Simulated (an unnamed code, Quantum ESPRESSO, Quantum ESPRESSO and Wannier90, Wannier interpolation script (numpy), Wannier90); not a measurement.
# Berry curvature and Hall response of FeCo

How large a transverse current does the Berry curvature of FeCo drive, and how does it follow the filling?

Program: Quantum ESPRESSO and Wannier90. Level of theory: PBEsol, plane waves, spinors with spin–orbit coupling; Wannier interpolation. Results are calculated unless marked as measured.

Report form: the programs' logs are mostly left out.

## (1) Starting point

It takes space group Pm-3m (No. 221, cubic). The conventional cell has a = 2.857 Å, b = 2.857 Å, c = 2.857 Å, α = 90.00°, β = 90.00°, γ = 90.00°. Nearest to Fe lie 8 Co at 2.47 Å. Nearest to Co lie 8 Fe at 2.47 Å. Farther neighbours are not listed.

Structure file:

```cif
data_structure
_symmetry_space_group_name_H-M 'Pm-3m'
_symmetry_Int_Tables_number 221
_cell_length_a 2.8570
_cell_length_b 2.8570
_cell_length_c 2.8570
_cell_angle_alpha 90.000
_cell_angle_beta 90.000
_cell_angle_gamma 90.000
_cell_volume 23.32
loop_
_atom_site_label
_atom_site_type_symbol
_atom_site_symmetry_multiplicity
_atom_site_Wyckoff_symbol
_atom_site_fract_x
_atom_site_fract_y
_atom_site_fract_z
_atom_site_occupancy
Fe1 Fe 1 b 0.50000 0.50000 0.50000 1
Co1 Co 1 a 0.00000 0.00000 0.00000 1
```

The cell is taken from the Crystallography Open Database. 

## (2) The state with spin–orbit coupling

Anomalous and spin Hall currents need spin–orbit coupling here, so the states are spinors from the start. The run fixes the density and the energy scale for the windows of the Wannier step. With the coupling on, the direction of the moments lowers the symmetry and decides which components may be finite.

Starting order: parallel moments, majority spin along (0.00, 0.00, 1.00).

scf.in reads:

```
&control
  calculation = 'scf', prefix = 'w', outdir = './tmp', pseudo_dir = './pseudo'
/
&system
  ibrav = 0, nat = 2, ntyp = 2
  ecutwfc = 82
  occupations = 'smearing', smearing = 'fd', degauss = 0.003675
  nbnd = 55
  noncolin = .true., lspinorb = .true.
  starting_magnetization(1) = 0.262, angle1(1) = 0.0000, angle2(1) = 0.0000
  starting_magnetization(2) = 0.159, angle1(2) = 0.0000, angle2(2) = 0.0000
/
&electrons
  conv_thr = 1e-09, mixing_beta = 0.4, mixing_mode = 'plain', electron_maxstep = 100
/
CELL_PARAMETERS angstrom
 2.85700000 0.00000000 0.00000000
 0.00000000 2.85700000 0.00000000
 0.00000000 0.00000000 2.85700000
ATOMIC_SPECIES
 Fe 1.0 Fe.upf
 Co 1.0 Co.upf
ATOMIC_POSITIONS crystal
 Fe 0.50000000 0.50000000 0.50000000
 Co 0.00000000 0.00000000 0.00000000
K_POINTS automatic
 7 7 7 0 0 0
```

Started as:

```
> OMP_NUM_THREADS=1 mpirun -n 4 pw.x -nk 4 -in scf.in > scf.out
```

The job ended after 81 s (4 MPI ranks of Intel Xeon at 2.50GHz (Skylake/Cascade Lake), shared host).

Numbers from this step:

* Fermi energy: 18.20 eV
* magnetization: 0, 0, 4.54 μB
* absolute magnetization: 4.82 μB

Spin moment in the sphere by atom:

| atom | x (μB) | y (μB) | z (μB) | size |
| --- | --- | --- | --- | --- |
| Fe1 | 0.00 | 0.00 | 2.85 | 2.85 |
| Co2 | 0.00 | 0.00 | 1.81 | 1.81 |

The run ends ferromagnetic, in the typed pattern.

## (3) States along a path

A path that lies mostly off the mesh serves as the test of the interpolation.

bands.in reads:

```
&control
  calculation = 'bands', prefix = 'w', outdir = './tmp', pseudo_dir = './pseudo', verbosity = 'low'
/
&system
  ibrav = 0, nat = 2, ntyp = 2
  ecutwfc = 82
  occupations = 'smearing', smearing = 'fd', degauss = 0.003675
  nbnd = 55
  noncolin = .true., lspinorb = .true.
  starting_magnetization(1) = 0.262, angle1(1) = 0.0000, angle2(1) = 0.0000
  starting_magnetization(2) = 0.159, angle1(2) = 0.0000, angle2(2) = 0.0000
/
&electrons
  conv_thr = 1e-09, mixing_beta = 0.4, mixing_mode = 'plain', electron_maxstep = 100, diago_full_acc = .true.
/
CELL_PARAMETERS angstrom
 2.85700000 0.00000000 0.00000000
 0.00000000 2.85700000 0.00000000
 0.00000000 0.00000000 2.85700000
ATOMIC_SPECIES
 Fe 1.0 Fe.upf
 Co 1.0 Co.upf
ATOMIC_POSITIONS crystal
 Fe 0.50000000 0.50000000 0.50000000
 Co 0.00000000 0.00000000 0.00000000
K_POINTS crystal_b
6
 0.00000000 0.00000000 0.00000000 10
 0.00000000 0.50000000 0.00000000 10
 0.50000000 0.50000000 0.00000000 10
 0.00000000 0.00000000 0.00000000 10
 0.50000000 0.50000000 0.50000000 10
 0.00000000 0.50000000 0.00000000 10
```

Started as:

```
> OMP_NUM_THREADS=1 mpirun -n 4 pw.x -nk 4 -in bands.in > bands.out
```

Run time: 49 s. Hardware: 4 MPI ranks.

## (4) States on the Wannier mesh

This interface needs every point of a uniform mesh, without symmetry, and many empty states for the outer window.

nscf.in reads:

```
&control
  calculation = 'nscf', prefix = 'w', outdir = './tmp', pseudo_dir = './pseudo', verbosity = 'low'
/
&system
  ibrav = 0, nat = 2, ntyp = 2
  ecutwfc = 82
  occupations = 'smearing', smearing = 'fd', degauss = 0.003675
  nbnd = 90
  noncolin = .true., lspinorb = .true.
  starting_magnetization(1) = 0.262, angle1(1) = 0.0000, angle2(1) = 0.0000
  starting_magnetization(2) = 0.159, angle1(2) = 0.0000, angle2(2) = 0.0000
  nosym = .true., noinv = .true.
/
&electrons
  conv_thr = 1e-09, mixing_beta = 0.4, mixing_mode = 'plain', electron_maxstep = 100, diago_full_acc = .true.
/
CELL_PARAMETERS angstrom
 2.85700000 0.00000000 0.00000000
 0.00000000 2.85700000 0.00000000
 0.00000000 0.00000000 2.85700000
ATOMIC_SPECIES
 Fe 1.0 Fe.upf
 Co 1.0 Co.upf
ATOMIC_POSITIONS crystal
 Fe 0.50000000 0.50000000 0.50000000
 Co 0.00000000 0.00000000 0.00000000
K_POINTS crystal
125
 0.0000000000 0.0000000000 0.0000000000 0.00800000
 0.0000000000 0.0000000000 0.2000000000 0.00800000
 0.0000000000 0.0000000000 0.4000000000 0.00800000
 ... (the rest of the uniform mesh)
```

Started as:

```
> OMP_NUM_THREADS=1 mpirun -n 4 pw.x -nk 4 -in nscf.in > nscf.out
```

It took 3.5 min on 4 MPI ranks; 13 min of CPU time.

## (5) Overlaps, projections and spin matrices

Overlaps between neighbouring points give spreads and the position operator; the spin matrices serve the spin current.

pw2wan.in reads:

```
&inputpp
  outdir = './tmp', prefix = 'w', seedname = 'w'
  write_mmn = .true., write_amn = .true., write_spn = .true., spn_formatted = .true.
/
```

Started as:

```
> OMP_NUM_THREADS=1 mpirun -n 4 pw2wannier90.x -in pw2wan.in > pw2wannier90.out
```

Elapsed: 78 s, on 4 MPI ranks; 4.8 min of CPU time.

## (6) Wannier90

The subspace is chosen for smoothness across the zone with the frozen states kept; with no localisation steps the functions are the projections of the trial orbitals on that subspace.

w.win reads:

```
num_wann = 36
num_bands = 74
exclude_bands = 1-16
dis_win_max = 68.15
dis_froz_max = 21.2
dis_num_iter = 100
dis_conv_tol = 1e-7
dis_mix_ratio = 0.8
num_iter = 0
conv_tol = 1e-6
conv_window = 4
num_print_cycles = 50
guiding_centres = true
spinors = true
spn_formatted = true
write_u_matrices = true
begin projections
f=0.500000,0.500000,0.500000:s;p;d
f=0.000000,0.000000,0.000000:s;p;d
end projections
begin unit_cell_cart
ang
 2.85700000 0.00000000 0.00000000
 0.00000000 2.85700000 0.00000000
 0.00000000 0.00000000 2.85700000
end unit_cell_cart
begin atoms_frac
Fe 0.50000000 0.50000000 0.50000000
Co 0.00000000 0.00000000 0.00000000
end atoms_frac
mp_grid = 5 5 5
begin kpoints
 0.0000000000 0.0000000000 0.0000000000
 0.0000000000 0.0000000000 0.2000000000
 0.0000000000 0.0000000000 0.4000000000
 ... (the rest of the uniform mesh)
end kpoints
```

Started as:

```
> OMP_NUM_THREADS=1 mpirun -n 4 wannier90.x w > wannier90.out
```

This step gave:

```
gauge-invariant spread : 19.65 Å²
diagonal spread        : 2.24e-6 Å²
off-diagonal spread    : 16.34 Å²
total spread           : 35.99 Å²
```

## (7) Check of the interpolation

Before any sum the model is held against the path.

w.win reads:

```
(the same file with)
geninterp = true
```

Started as:

```
> OMP_NUM_THREADS=1 postw90.x w > geninterp.out
```

Wannier model against the run's bands. Electronic bands along the path, in eV, zero at the Fermi level; # counts the bands kept:

| point | #14 | #15 | #16 | #17 | #18 | #19 | #20 | #21 |
| --- | --- | --- | --- | --- | --- | --- | --- | --- |
| Γ | -1.08 | -1.01 | -0.97 | -0.93 | 0.77 | 0.77 | 1.54 | 1.58 |
| halfway | -1.30 | -1.15 | -1.15 | -0.80 | 0.14 | 0.61 | 0.61 | 0.98 |
| X | -1.14 | -1.11 | -1.09 | -0.91 | -0.77 | -0.32 | -0.25 | -0.25 |
| halfway | -1.58 | -1.21 | -1.18 | -0.61 | -0.47 | 0.20 | 0.23 | 1.18 |
| M | -0.73 | -0.34 | -0.34 | -0.25 | -0.24 | 0.46 | 0.49 | 0.82 |
| halfway | -1.69 | -1.43 | -0.91 | -0.85 | 0.06 | 0.42 | 0.47 | 0.85 |
| Γ | -1.08 | -1.01 | -0.97 | -0.93 | 0.77 | 0.77 | 1.54 | 1.58 |
| halfway | -1.91 | -1.58 | -1.57 | -0.97 | 0.69 | 0.72 | 0.93 | 0.95 |
| R | -1.89 | -1.85 | -1.84 | 0.54 | 0.54 | 1.54 | 1.54 | 8.61 |
| halfway | -1.75 | -1.70 | -1.69 | 0.42 | 0.62 | 0.68 | 1.08 | 1.15 |
| X | -1.14 | -1.11 | -1.09 | -0.91 | -0.77 | -0.32 | -0.25 | -0.25 |

The same for DFT:

| point | #14 | #15 | #16 | #17 | #18 | #19 | #20 | #21 |
| --- | --- | --- | --- | --- | --- | --- | --- | --- |
| Γ | -1.08 | -1.01 | -0.97 | -0.93 | 0.77 | 0.77 | 1.54 | 1.58 |
| X | -1.14 | -1.11 | -1.08 | -0.93 | -0.78 | -0.32 | -0.25 | -0.24 |
| M | -0.73 | -0.32 | -0.32 | -0.23 | -0.22 | 0.46 | 0.49 | 0.82 |
| Γ | -1.08 | -1.01 | -0.97 | -0.93 | 0.77 | 0.77 | 1.54 | 1.58 |
| R | -1.89 | -1.85 | -1.85 | 0.53 | 0.53 | 1.53 | 1.53 | 7.39 |
| X | -1.14 | -1.11 | -1.08 | -0.93 | -0.78 | -0.32 | -0.25 | -0.24 |

This step gave:

| Item | Value |
| --- | --- |
| miss along the path near the Fermi energy, r.m.s. | 0.008 eV |
| miss along the path near the Fermi energy, largest | 0.0849 eV |

## (8) Interpolation on dense meshes

The Berry curvature peaks sharply where spin–orbit coupling splits states near the Fermi energy, so the sum is repeated on finer meshes, and a temperature smooths the occupation step.

A script takes Wannier90's subspace and gauge as they are, with no iterations of its own, and reads the exact spin matrices. Pairs of states closer than 0.02 eV are damped in the spin and orbital sums (the key broadening serves the optics alone). Meshes are rounded to multiples of the Wannier mesh, and the results are averaged over the point group, which imposes its zeros and equalities. Vectors are given as (σ_yz, σ_zx, σ_xy). The axis is that of the majority spin, which the programs print as a positive magnetization (up less down electrons); the magnetic moment of electrons points against their spin, so papers that count along it give the other sign.

berry.in reads:

```
seed = w
model = wannier90
reduce_mesh = true
fermi_energy = 18.20152
temperature = 300
threads = 4
electrons = 17
moments = 0.000 -0.000 2.846  -0.000 -0.000 1.807
meshes = 35 35 35  75 75 75  110 110 110
outer_window = 8.88 68.15
frozen_window = 8.88 21.2
broadening = 0.1
plane = -0.5 -0.5 -0.0  1 0 0  0 1 0
plane_points = 61
node_window = 0.2
node_mesh = 14
```

Started as:

```
> python berry.py berry.in
```

Wall time 11 min (4 threads); peak memory 0.59 GiB.

The model follows the run's bands within 1.5 eV of the Fermi energy to 8 meV r.m.s. and 85 meV at worst, inside the 50 and 400 meV that were set as limits.

On the meshes from coarse to fine the Hall conductivity along the spin axis at 300 K reads -254, -281 and -278 S/cm. The last step changes it by under 1 %, so at the Fermi energy the sum has settled for this model.

On the meshes from coarse to fine the spin Hall component z:xy at 300 K reads 0, -4 and -3 (hbar/e) S/cm. The value is small, and the last step changes it by about 1.

T = 300 K, mesh [110, 110, 110]. Table of anomalous Hall conductivity, xy by shift of the Fermi energy, zero at the neutral filling:

| shift of the Fermi energy (eV) | anomalous Hall conductivity, xy (S/cm) |
| --- | --- |
| -1.50 | 1350 |
| -1.35 | -55.2 |
| -1.20 | -407 |
| -1.05 | -417 |
| -0.95 | -208 |
| -0.80 | -236 |
| -0.65 | -139 |
| -0.50 | -130 |
| -0.35 | -155 |
| -0.20 | -234 |
| -0.05 | -245 |
| 0.00 | -278 |
| 0.05 | -296 |
| 0.20 | -60 |
| 0.35 | -589 |
| 0.50 | -466 |
| 0.65 | -219 |
| 0.80 | 178 |
| 0.95 | 60.4 |
| 1.05 | -48.7 |
| 1.20 | -66.9 |
| 1.35 | 119 |
| 1.50 | 62.6 |

T = 300 K, mesh [110, 110, 110]. Table of anomalous Nernst conductivity, xy by shift of the Fermi energy, zero at the neutral filling:

| shift of the Fermi energy (eV) | anomalous Nernst conductivity, xy (A/(m K)) |
| --- | --- |
| -1.50 | 7.22 |
| -1.40 | 6.36 |
| -1.30 | 1.38 |
| -1.20 | 2.06 |
| -1.10 | -0.786 |
| -1.00 | -1.61 |
| -0.90 | 0.963 |
| -0.80 | -1.43 |
| -0.65 | 0.118 |
| -0.55 | -0.089 |
| -0.45 | 0.006 |
| -0.35 | 0.421 |
| -0.25 | 0.36 |
| -0.15 | -0.041 |
| -0.05 | 0.352 |
| 0.00 | 0.399 |
| 0.05 | -0.068 |
| 0.15 | -1.48 |
| 0.25 | 1.29 |
| 0.35 | 3.89 |
| 0.45 | -2.49 |
| 0.55 | -1.45 |
| 0.65 | -0.876 |
| 0.80 | -3.39 |
| 0.90 | 3.40 |
| 1.00 | 0.821 |
| 1.10 | 0.724 |
| 1.20 | -1.23 |
| 1.30 | -0.45 |
| 1.40 | 0.287 |
| 1.50 | -0.767 |

Bands and moments of 0 K. Table of anomalous Nernst conductivity, xy by T:

| T (K) | anomalous Nernst conductivity, xy (A/(m K)) |
| --- | --- |
| 50 | 0.218 |
| 100 | 0.313 |
| 150 | 0.375 |
| 200 | 0.41 |
| 300 | 0.399 |
| 400 | 0.309 |
| 500 | 0.187 |

T = 300 K, mesh [110, 110, 110]. Table of spin Hall conductivity, z:xy by shift of the Fermi energy, zero at the neutral filling:

| shift of the Fermi energy (eV) | spin Hall conductivity, z:xy ((hbar/e) S/cm) |
| --- | --- |
| -1.50 | 226 |
| -1.40 | 126 |
| -1.30 | 96.3 |
| -1.20 | 90.3 |
| -1.10 | 158 |
| -1.00 | 202 |
| -0.90 | 204 |
| -0.80 | 129 |
| -0.65 | 33.4 |
| -0.55 | 28.6 |
| -0.45 | 23.6 |
| -0.35 | 28.9 |
| -0.25 | 9.8 |
| -0.15 | -12.7 |
| -0.05 | -6.7 |
| 0.00 | -2.6 |
| 0.05 | 10.2 |
| 0.15 | 99.6 |
| 0.25 | 149 |
| 0.35 | 20.1 |
| 0.45 | 38.7 |
| 0.55 | 140 |
| 0.65 | 406 |
| 0.80 | 493 |
| 0.90 | 380 |
| 1.00 | 109 |
| 1.10 | -37.2 |
| 1.20 | 34.2 |
| 1.30 | 143 |
| 1.40 | 190 |
| 1.50 | 230 |

Sign(Ω) log10(1 + |Ω|/Å²), Ω along z of the filled states over k along [1.0, 0.0, 0.0] and k along [0.0, 1.0, 0.0].

Ten even steps from '0' (-0.49) to '9' (0.40), each cell a mean:
```
986665554044544445440455566689
776666664145414414541466666677
666666663255544445552366666666
566665654466655556664456566665
566666665556555555655566666665
556655655555566665555556556655
122345555555555555555555543221
333456555555555555555555654333
445566555555555555555555665544
541555565555555555555565555145
443455565555555555555565554344
443455565555555555555565554344
541555565555555555555565555145
445566555555555555555555665544
333456555555555555555555654333
122345555555555555555555543221
556655655555566665555556556655
566666665556555555655566666665
566665654466655556664456566665
666666663255544445552366666666
776666664145414414541466666677
986665554044544445440455566689
```
Columns: k along [1.0, 0.0, 0.0] from -0.5 to 0.5; rows upwards: k along [0.0, 1.0, 0.0] from -0.5 to 0.5.

Touching points found near the Fermi energy:

| k1 | k2 | k3 | lower band of the model | E - EF (eV) | Chern number (0: line or unresolved) |
| --- | --- | --- | --- | --- | --- |
| 0.3772 | -0.0116 | 0 | 19 | -0.009 | 0 |
| -0.0116 | 0.3772 | 0 | 19 | -0.009 | 0 |
| -0.3602 | -0.0163 | 0 | 19 | 0.058 | 0 |
| -0.0163 | -0.3602 | 0 | 19 | 0.058 | 0 |
| -0.0121 | 0.3745 | 0 | 19 | 0.001 | 0 |
| 0.3745 | -0.0121 | 0 | 19 | 0.001 | 0 |
| 0 | 0 | 0.4458 | 20 | -0.178 | 0 |

## (9) Spin Hall conductivity by postw90

postw90 gives one component by its own formula, as a check of size and sign.

w.win reads:

```
(the same file with)
berry = true
berry_task = shc
shc_method = qiao
berry_kmesh = 25 25 25
shc_alpha = 1
shc_beta = 2
shc_gamma = 3
kubo_adpt_smr = false
kubo_smr_fixed_en_width = 0.05
fermi_energy_min = 17.2015
fermi_energy_max = 19.2015
fermi_energy_step = 0.1
```

Started as:

```
> OMP_NUM_THREADS=1 mpirun -n 4 postw90.x w > shc.out
```

T = 0 K, mesh [25, 25, 25]. Spin Hall conductivity, z:xy against shift of the Fermi energy, zero at the Fermi energy typed for the model:

| shift of the Fermi energy (eV) | spin Hall conductivity, z:xy ((hbar/e) S/cm) |
| --- | --- |
| -1.000 | 190 |
| -0.900 | 298 |
| -0.800 | 89.6 |
| -0.700 | 87.6 |
| -0.600 | 5.1 |
| -0.500 | 58.1 |
| -0.400 | 39.5 |
| -0.300 | 99.3 |
| -0.200 | 7 |
| -0.100 | 18.1 |
| 0.000 | -26.1 |
| 0.100 | 18 |
| 0.200 | 154 |
| 0.300 | 207 |
| 0.400 | 23.6 |
| 0.500 | -40.8 |
| 0.600 | 94.6 |
| 0.700 | 287 |
| 0.800 | 210 |
| 0.900 | 457 |
| 1.000 | 110 |

The scan is centred on the Fermi energy typed for the model. At zero temperature and on this coarse mesh it is a rough check: at zero shift it gives -26.1, and the dense sum at 300 K gave -2.6 for this component. The two also damp close pairs of states differently (0.05 and 0.02 eV), which matters where spin–orbit splittings are that small.

## (10) A check by hand

The volume an atom is 11.66 Å³, and its cube root, d = 2.27 Å, serves as a length scale. One conductance quantum over that length gives (e²/h)/d = 3.874×10⁻⁵ S / 2.27×10⁻⁸ cm = 1707 S/cm. The computed -278 S/cm is -0.16 of that. For a sample with a resistivity of 50 μΩ cm (σ = 2×10⁴ S/cm, a value assumed for the example) the Hall angle would be -278/20000 = -1.4 %.

## (11) Summary of results

```
state                                                     : ferromagnetic
anomalous Hall conductivity at 300 K (yz, zx, xy)         : 0, 0, -278 S/cm
anomalous Nernst conductivity at 300 K (yz, zx, xy)       : 0, 0, 0.4 A/(m K)
spin Hall conductivity z:xy (spin:current,field) at 300 K : -3 (hbar/e) S/cm
Wannier functions                                         : 36, miss along the path 8 meV r.m.s. near the Fermi energy
```

What this shows: At 300 K the intrinsic Hall conductivity along the spin axis is -278 S/cm. The spin Hall conductivity z:xy is -3 (hbar/e) S/cm (in doubt, see below). Within ±1.0 eV this spin Hall component is largest in size, about 506, with the Fermi energy shifted by 0.85 eV; away from zero shift the mesh wasn't checked. In doubt: the spin Hall value (its sign changes between the meshes; on the coarsest mesh the averaging over the point group removed a part that isn't small against it). A shift of the Fermi energy by ±0.1 eV moves the largest component between -296 and -229 S/cm. The Nernst value follows the slope of the Hall curve: the Mott formula on that slope gives 0.38 A/(m K) against 0.4 from the full integral. The curvature on the map reaches about 22 Å². In the results only the spin Hall component with the spin along the moments is given; where spin–orbit splittings are small, it also hangs on the damping of close pairs (0.02 eV here). Only the intrinsic part is computed; wherever there are carriers, scattering adds side-jump and skew parts of either sign. The typed magnetic state was kept; it was not shown to be the lowest, and a real sample may order otherwise.

[Logs and program files are shortened in this print: banners, set-up blocks, solver, clock and traceback lines can be left out without a mark of their own.]

[Logs are printed without paths, hosts, clocks, repeated set-up lines and the standing remarks that a program may print on its own settings, such as how far it seeks lower states.]

[Hosts, paths, dates, database ids (printed as entryN), source tags and the programs' standing remarks are cut or masked in the printed files.]

[Where a cell is said to come from a database of computed structures, the database is the Materials Project.]

[Lattice constants of own cells that a recipe calls measured were typed without a cited source.]

[This study's Quantum ESPRESSO runs used version 7.5.]
